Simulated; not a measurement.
G0W0 rungs for ZrO2 (P4_2/nmc).

```
Zr O
1.0
     3.59610    0.00000    0.00000
     0.00000    3.59610    0.00000
     0.00000    0.00000    5.17700
Zr O
2 4
Direct
  0.00000 0.00000 0.00000
  0.50000 0.50000 0.50000
  0.00000 0.50000 0.20300
  0.00000 0.50000 0.70300
  0.50000 0.00000 0.29700
  0.50000 0.00000 0.79700
```

The cell and positions come from the Crystallography Open Database and are kept as given unless a step says otherwise. This is not the form that ZrO2 usually takes at ambient conditions.

Runs so far (start PBE, hard PAW files, 6×6×4 mesh). Times are wall times on 1 × NVIDIA H100 80GB HBM3 (shared by 3 runs) with 4 threads of AMD EPYC 7R13 (Zen 3), shared host, good to a factor of about two.

| bands summed | cutoff (eV) | gap on the mesh (eV) | time |
| --- | --- | --- | --- |
| 199 | 110 | 5.457 | 40 s |
| 422 | 190 | 5.592 | 85 s |
| 698 | 270 | 5.683 | 2.5 min |

What should the next rung give, with 1150 bands and screening to 380 eV, and where is the limit?

The error falls about as one over the bands when the cutoff rises with them. A line through the two highest rungs given predicts 5.738 eV; the run gave 5.752 eV, close to it. The two highest rungs put the limit near 5.857 eV, the pair below near 5.823 eV; their difference is a rough measure of what is unsettled in bands and cutoff; the mesh is a separate error.

Gaps are over the mesh's points; an edge off the mesh would be missed. Limits: not at the basis limit; no spin-orbit coupling.

[Paths, hosts, dates, memory and timing lines, banners, echoed tables and standing remarks are left out of the program output.]

[Logs are printed without paths, hosts, clocks, repeated set-up lines and the standing remarks that a program may print on its own settings, such as how far it seeks lower states.]

[Runs of the session that timed out or met a known fault of the program may be left out.]

[Cells called generated may have been cut or substituted from an entry of the Crystallography Open Database or the Materials Project.]

[Hosts, paths, dates, database ids (printed as entryN), source tags and the programs' standing remarks are cut or masked in the printed files.]
